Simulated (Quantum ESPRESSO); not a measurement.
# Grüneisen parameters and expansion of Be2C (Fm-3m), part 4 of 9

Aim: how the vibrations of Be2C shift with volume, and the expansion that follows.

Measurements to reproduce:
- heat capacity C_P per formula unit 43.3 J/mol/K near room temperature (given in “High-Throughput Prediction of Finite-Temperature Properties using the Quasi-Harmonic Approximation”, 2016, arXiv:1603.06924)

Quantum ESPRESSO 7.5; DFT LDA, scalar-relativistic, plane waves, GBRV ultrasoft pseudopotentials.

So far. Step 3 (Relaxation): After the last step pw.x solved the final cell once more on a basis chosen for it, which moves the energy without moving the atoms. Step 4 (Ground state at this cell): On a basis chosen for the relaxed cell the pressure is -0.056 GPa, small enough for phonons.

The database entry behind the starting cell differs from later determinations by our own check (0.1 to 0.3 % short, probably kX units), so it need not match the best structure at ambient conditions.

**5. Zone-centre response**

In a polar crystal the Born charges and ε∞ give the long-range dipole term that a finite supercell misses. They are those of this k-mesh and were not tested on a denser one; where the gap is small they converge slowly, and the LO modes with them.

The input, ph.in:

```
phonons
&INPUTPH
  prefix = 'x'
  outdir = './tmp'
  fildyn = 'x.dyn'
  tr2_ph = 1.0d-18
  epsil  = .true.
/
0.000000000 0.000000000 0.000000000
```

The input, scf.in:

```
&CONTROL
  calculation = 'scf'
  prefix      = 'x'
  outdir      = './tmp'
  pseudo_dir  = './pseudo'
  tprnfor     = .true.
  tstress     = .true.
/
&SYSTEM
  ibrav       = 0
  nat         = 3
  ntyp        = 2
  ecutwfc     = 45.0
  ecutrho     = 270.0
  occupations = 'fixed'
  nbnd        = 8
/
&ELECTRONS
  conv_thr         = 1.0d-12
  mixing_beta      = 0.7
  electron_maxstep = 100
/
ATOMIC_SPECIES
 Be      9.0122  Be.upf
 C      12.0110  C.upf
CELL_PARAMETERS angstrom
     0.000000000    2.134740964    2.134740964
     2.134740964    0.000000000    2.134740964
     2.134740964    2.134740964    0.000000000
ATOMIC_POSITIONS crystal
 Be     0.250000000   0.250000000   0.250000000
 Be     0.750000000   0.750000000   0.750000000
 C      0.000000000   0.000000000   0.000000000
K_POINTS automatic
 12 12 12 0 0 0
```

Run with:

```bash
$ OMP_NUM_THREADS=1 mpirun -n 4 ph.x -nk 4 -in ph.in > ph.out
```

The program printed:

```text
[banner, memory and clock lines left out]
Program PHONON v.7.5

     ./tmp/x.save/

     IMPORTANT: XC functional enforced from input :
     Exchange-correlation= PZ
                           (   1   1   0   0   0   0   0)
     Any further DFT definition will be discarded
     Please, verify this is what you really want

     G-vector sticks info

     Reading collected, re-writing distributed wavefunctions in ./tmp/

     Number and degeneracy of irreps per q-point
       N         xq(1)         xq(2)         xq(3)   N irreps
       1   0.000000000   0.000000000   0.000000000       3
        3   3   3

     Calculation of q =    0.0000000   0.0000000   0.0000000

     phonons

     bravais-lattice index     =            0
     lattice parameter (alat)  =       5.7050  a.u.
     unit-cell volume          =     131.2992 (a.u.)^3
     number of atoms/cell      =            3
     number of atomic types    =            2
     kinetic-energy cut-off    =      45.0000  Ry
     charge density cut-off    =     270.0000  Ry
     convergence threshold     =      1.0E-18
     beta                      =       0.7000
     number of iterations used =            4
     Exchange-correlation= PZ
                           (   1   1   0   0   0   0   0)

     celldm(1)=    5.70504  celldm(2)=    0.00000  celldm(3)=    0.00000
     celldm(4)=    0.00000  celldm(5)=    0.00000  celldm(6)=    0.00000

     crystal axes: (cart. coord. in units of alat)
               a(1) = (  0.0000  0.7071  0.7071 )
               a(2) = (  0.7071  0.0000  0.7071 )
               a(3) = (  0.7071  0.7071  0.0000 )

     reciprocal axes: (cart. coord. in units 2 pi/alat)
               b(1) = ( -0.7071  0.7071  0.7071 )
               b(2) = (  0.7071 -0.7071  0.7071 )
               b(3) = (  0.7071  0.7071 -0.7071 )

     Atoms inside the unit cell:

     Cartesian axes

     site n.  atom      mass           positions (alat units)
        1  Be      9.0122   tau(    1) = (    0.35355    0.35355    0.35355  )
        2  Be      9.0122   tau(    2) = (    1.06066    1.06066    1.06066  )
        3  C      12.0110   tau(    3) = (    0.00000    0.00000    0.00000  )

     Computing dynamical matrix for
                    q = (   0.0000000   0.0000000   0.0000000 )

     49 Sym.Ops. (with q -> -q+G )

     G cutoff =  222.5984  (   9841 G-vectors)     FFT grid: ( 30, 30, 30)
     G cutoff =  148.3990  (   5329 G-vectors)  smooth grid: ( 25, 25, 25)
     number of k points=    72
                       cart. coord. in units 2pi/alat
        k(    1) = (   0.0000000   0.0000000   0.0000000), wk =   0.0011574
        k(    2) = (   0.0589256   0.0589256  -0.0589256), wk =   0.0092593
        k(    3) = (   0.1178511   0.1178511  -0.1178511), wk =   0.0092593
        k(    4) = (   0.1767767   0.1767767  -0.1767767), wk =   0.0092593
        k(    5) = (   0.2357023   0.2357023  -0.2357023), wk =   0.0092593
        k(    6) = (   0.2946278   0.2946278  -0.2946278), wk =   0.0092593
        k(    7) = (  -0.3535534  -0.3535534   0.3535534), wk =   0.0046296
        k(    8) = (   0.1178511   0.0000000  -0.0000000), wk =   0.0069444
        k(    9) = (   0.1767767   0.0589256  -0.0589256), wk =   0.0277778
        k(   10) = (   0.2357023   0.1178511  -0.1178511), wk =   0.0277778
        k(   11) = (   0.2946278   0.1767767  -0.1767767), wk =   0.0277778
        k(   12) = (   0.3535534   0.2357023  -0.2357023), wk =   0.0277778
        k(   13) = (  -0.2946278  -0.4124790   0.4124790), wk =   0.0277778
        k(   14) = (  -0.2357023  -0.3535534   0.3535534), wk =   0.0277778
        k(   15) = (  -0.1767767  -0.2946278   0.2946278), wk =   0.0277778
        k(   16) = (  -0.1178511  -0.2357023   0.2357023), wk =   0.0277778
[...]
k(   65) = (  -0.2357023  -0.4714045   0.7071068), wk =   0.0277778
        k(   66) = (  -0.1767767  -0.4124790   0.6481812), wk =   0.0555556
        k(   67) = (  -0.1178511  -0.3535534   0.5892557), wk =   0.0277778
        k(   68) = (  -0.1178511  -0.4714045   0.7071068), wk =   0.0277778
        k(   69) = (  -0.0589256  -0.4124790   0.6481812), wk =   0.0555556
        k(   70) = (   0.0000000  -0.3535534   0.5892557), wk =   0.0277778
        k(   71) = (  -0.7071068   0.2357023   0.0000000), wk =   0.0138889
        k(   72) = (  -0.7071068   0.3535534   0.0000000), wk =   0.0069444

     PseudoPot. # 1 for Be read from file:
     ./pseudo/Be.upf
     Pseudo is Ultrasoft, Zval =  4.0
     Using radial grid of  769 points,  6 beta functions with:
                l(1) =   0
                l(2) =   0
                l(3) =   0
                l(4) =   1
                l(5) =   1
                l(6) =   2
     Q(r) pseudized with 10 coefficients,  rinner =    1.000   1.000   1.000
                                                       1.000   1.000

     PseudoPot. # 2 for C  read from file:
     ./pseudo/C.upf
     Pseudo is Ultrasoft + core correction, Zval =  4.0
     Using radial grid of  721 points,  4 beta functions with:
                l(1) =   0
                l(2) =   0
                l(3) =   1
                l(4) =   1
     Q(r) pseudized with  8 coefficients,  rinner =    1.100   1.100   1.100

     Mode symmetry, O_h (m-3m)  point group:

     Electric field:
     Dielectric constant
     Born effective charges as d Force / d E

     Atomic displacements:
     There are    3 irreducible representations

     Representation     1      3 modes -  To be done

     Representation     2      3 modes -  To be done

     Representation     3      3 modes -  To be done

     Alpha used in Ewald sum =   2.7000

     Electric Fields Calculation

      thresh= 1.000E-02 alpha_mix =  0.700 |ddv_scf|^2 =  1.497E-07

      thresh= 3.870E-05 alpha_mix =  0.700 |ddv_scf|^2 =  1.096E-09

      thresh= 3.311E-06 alpha_mix =  0.700 |ddv_scf|^2 =  5.266E-11

      thresh= 7.257E-07 alpha_mix =  0.700 |ddv_scf|^2 =  1.858E-13

      thresh= 4.310E-08 alpha_mix =  0.700 |ddv_scf|^2 =  1.526E-15

      thresh= 3.906E-09 alpha_mix =  0.700 |ddv_scf|^2 =  2.218E-18

      thresh= 1.489E-10 alpha_mix =  0.700 |ddv_scf|^2 =  6.107E-20

     End of electric fields calculation

          Dielectric constant in cartesian axis

          (       6.853112208       0.000000000       0.000000000 )
          (       0.000000000       6.853112208      -0.000000000 )
          (      -0.000000000      -0.000000000       6.853112208 )

          Effective charges (d Force / dE) in cartesian axis without acoustic sum rule applied (asr)

           atom    1  Be    Mean Z*:        1.53533
      Ex  (        1.53533       -0.00000       -0.00000 )
      Ey  (       -0.00000        1.53533       -0.00000 )
      Ez  (       -0.00000       -0.00000        1.53533 )
           atom    2  Be    Mean Z*:        1.53533
      Ex  (        1.53533       -0.00000       -0.00000 )
      Ey  (       -0.00000        1.53533       -0.00000 )
      Ez  (       -0.00000       -0.00000        1.53533 )
           atom    3  C     Mean Z*:       -3.04088
      Ex  (       -3.04088        0.00000       -0.00000 )
      Ey  (        0.00000       -3.04088       -0.00000 )
      Ez  (       -0.00000       -0.00000       -3.04088 )

          Effective charges Sum: Mean:        0.02979
              0.02979       -0.00000       -0.00000
             -0.00000        0.02979       -0.00000
             -0.00000       -0.00000        0.02979

          Effective charges (d Force / dE) in cartesian axis with asr applied:
           atom    1  Be    Mean Z*:        1.52540
      E*x (        1.52540       -0.00000       -0.00000 )
      E*y (       -0.00000        1.52540        0.00000 )
      E*z (       -0.00000        0.00000        1.52540 )
           atom    2  Be    Mean Z*:        1.52540
      E*x (        1.52540       -0.00000       -0.00000 )
      E*y (       -0.00000        1.52540       -0.00000 )
      E*z (       -0.00000       -0.00000        1.52540 )
           atom    3  C     Mean Z*:       -3.05081
      E*x (       -3.05081        0.00000        0.00000 )
      E*y (        0.00000       -3.05081        0.00000 )
      E*z (        0.00000        0.00000       -3.05081 )

     Representation #   1 modes #   1   2   3

     Self-consistent Calculation

      thresh= 1.000E-02 alpha_mix =  0.700 |ddv_scf|^2 =  8.983E-07

      thresh= 9.478E-05 alpha_mix =  0.700 |ddv_scf|^2 =  1.187E-08

      thresh= 1.090E-05 alpha_mix =  0.700 |ddv_scf|^2 =  4.200E-10

      thresh= 2.049E-06 alpha_mix =  0.700 |ddv_scf|^2 =  3.993E-13

      thresh= 6.319E-08 alpha_mix =  0.700 |ddv_scf|^2 =  5.602E-16

      thresh= 2.367E-09 alpha_mix =  0.700 |ddv_scf|^2 =  2.866E-17

      thresh= 5.353E-10 alpha_mix =  0.700 |ddv_scf|^2 =  1.802E-20

     End of self-consistent calculation

     Convergence has been achieved

     Representation #   2 modes #   4   5   6

     Self-consistent Calculation

      thresh= 1.000E-02 alpha_mix =  0.700 |ddv_scf|^2 =  4.087E-07

      thresh= 6.393E-05 alpha_mix =  0.700 |ddv_scf|^2 =  3.073E-09

[...]
End of self-consistent calculation

     Convergence has been achieved

     Representation #   3 modes #   7   8   9

     Self-consistent Calculation

      thresh= 1.000E-02 alpha_mix =  0.700 |ddv_scf|^2 =  4.830E-07

      thresh= 6.950E-05 alpha_mix =  0.700 |ddv_scf|^2 =  1.653E-08

      thresh= 1.286E-05 alpha_mix =  0.700 |ddv_scf|^2 =  2.867E-10

      thresh= 1.693E-06 alpha_mix =  0.700 |ddv_scf|^2 =  7.384E-12

      thresh= 2.717E-07 alpha_mix =  0.700 |ddv_scf|^2 =  1.793E-14

      thresh= 1.339E-08 alpha_mix =  0.700 |ddv_scf|^2 =  3.067E-17

      thresh= 5.538E-10 alpha_mix =  0.700 |ddv_scf|^2 =  2.422E-18

      thresh= 1.556E-10 alpha_mix =  0.700 |ddv_scf|^2 =  3.787E-21

     End of self-consistent calculation

     Convergence has been achieved

     Number of q in the star =    1
     List of q in the star:
          1   0.000000000   0.000000000   0.000000000

          Dielectric constant in cartesian axis

          (       6.853112208       0.000000000       0.000000000 )
          (       0.000000000       6.853112208      -0.000000000 )
          (      -0.000000000      -0.000000000       6.853112208 )

          Effective charges (d Force / dE) in cartesian axis without acoustic sum rule applied (asr)

           atom    1  Be    Mean Z*:        1.53533
      Ex  (        1.53533       -0.00000       -0.00000 )
      Ey  (       -0.00000        1.53533       -0.00000 )
      Ez  (       -0.00000       -0.00000        1.53533 )
           atom    2  Be    Mean Z*:        1.53533
      Ex  (        1.53533       -0.00000       -0.00000 )
      Ey  (       -0.00000        1.53533       -0.00000 )
      Ez  (       -0.00000       -0.00000        1.53533 )
           atom    3  C     Mean Z*:       -3.04088
      Ex  (       -3.04088        0.00000       -0.00000 )
      Ey  (        0.00000       -3.04088       -0.00000 )
      Ez  (       -0.00000       -0.00000       -3.04088 )

          Effective charges Sum: Mean:        0.02979
              0.02979       -0.00000       -0.00000
             -0.00000        0.02979       -0.00000
             -0.00000       -0.00000        0.02979

          Effective charges (d Force / dE) in cartesian axis with asr applied:
           atom    1  Be    Mean Z*:        1.52540
      E*x (        1.52540       -0.00000       -0.00000 )
      E*y (       -0.00000        1.52540        0.00000 )
      E*z (       -0.00000        0.00000        1.52540 )
           atom    2  Be    Mean Z*:        1.52540
      E*x (        1.52540       -0.00000       -0.00000 )
      E*y (       -0.00000        1.52540       -0.00000 )
      E*z (       -0.00000       -0.00000        1.52540 )
           atom    3  C     Mean Z*:       -3.05081
      E*x (       -3.05081        0.00000        0.00000 )
      E*y (        0.00000       -3.05081        0.00000 )
      E*z (        0.00000        0.00000       -3.05081 )

     Diagonalizing the dynamical matrix

     q = (    0.000000000   0.000000000   0.000000000 )

 **************************************************************************
     freq (    1) =       0.418584 [THz] =      13.962460 [cm-1]
     freq (    2) =       0.418584 [THz] =      13.962460 [cm-1]
     freq (    3) =       0.418584 [THz] =      13.962460 [cm-1]
     freq (    4) =      20.251052 [THz] =     675.502390 [cm-1]
     freq (    5) =      20.251052 [THz] =     675.502390 [cm-1]
     freq (    6) =      20.251052 [THz] =     675.502390 [cm-1]
     freq (    7) =      21.678305 [THz] =     723.110424 [cm-1]
     freq (    8) =      21.678305 [THz] =     723.110424 [cm-1]
     freq (    9) =      21.678305 [THz] =     723.110424 [cm-1]
 **************************************************************************

     Mode symmetry, O_h (m-3m)  point group:

     freq (   1-   3) =         14.0  [cm-1]   --> T_1u G_15  G_4- I
     freq (   4-   6) =        675.5  [cm-1]   --> T_1u G_15  G_4- I
     freq (   7-   9) =        723.1  [cm-1]   --> T_2g G_25' G_5+ R
```

Run time: 83 s. Hardware: 4 MPI ranks of Arm Neoverse N1, shared host; 5.5 min of CPU time.

ε∞:

```
6.85 0.00 0.00
0.00 6.85 0.00
0.00 0.00 6.85
```

Born charge (rows field, columns displacement), before the sum rule (e), principal values of the symmetric part by kind of site:

```
atom  atoms with these values    low  middle   high   mean
 Be1                        2   1.54    1.54   1.54   1.54
  C3                        1  -3.04   -3.04  -3.04  -3.04
```

In full for C3:

```
-3.04  0.00  0.00
 0.00 -3.04  0.00
 0.00  0.00 -3.04
```

The Born charges sum to zero within 0.030 e; the rest is removed before use. Acoustic frequencies in this log differ from zero by the error of the sum rule, which ph.x does not impose.

(Part 4 of 9 ends here.)

[Logs are printed without paths, hosts, clocks, repeated set-up lines and the standing remarks that a program may print on its own settings, such as how far it seeks lower states.]

[Hosts, paths, dates, database ids (printed as entryN), source tags and the programs' standing remarks are cut or masked in the printed files.]

[A step with changed settings may run another functional than the one named; its input shows which.]

[Of the runs on displaced cells, only some may be shown.]
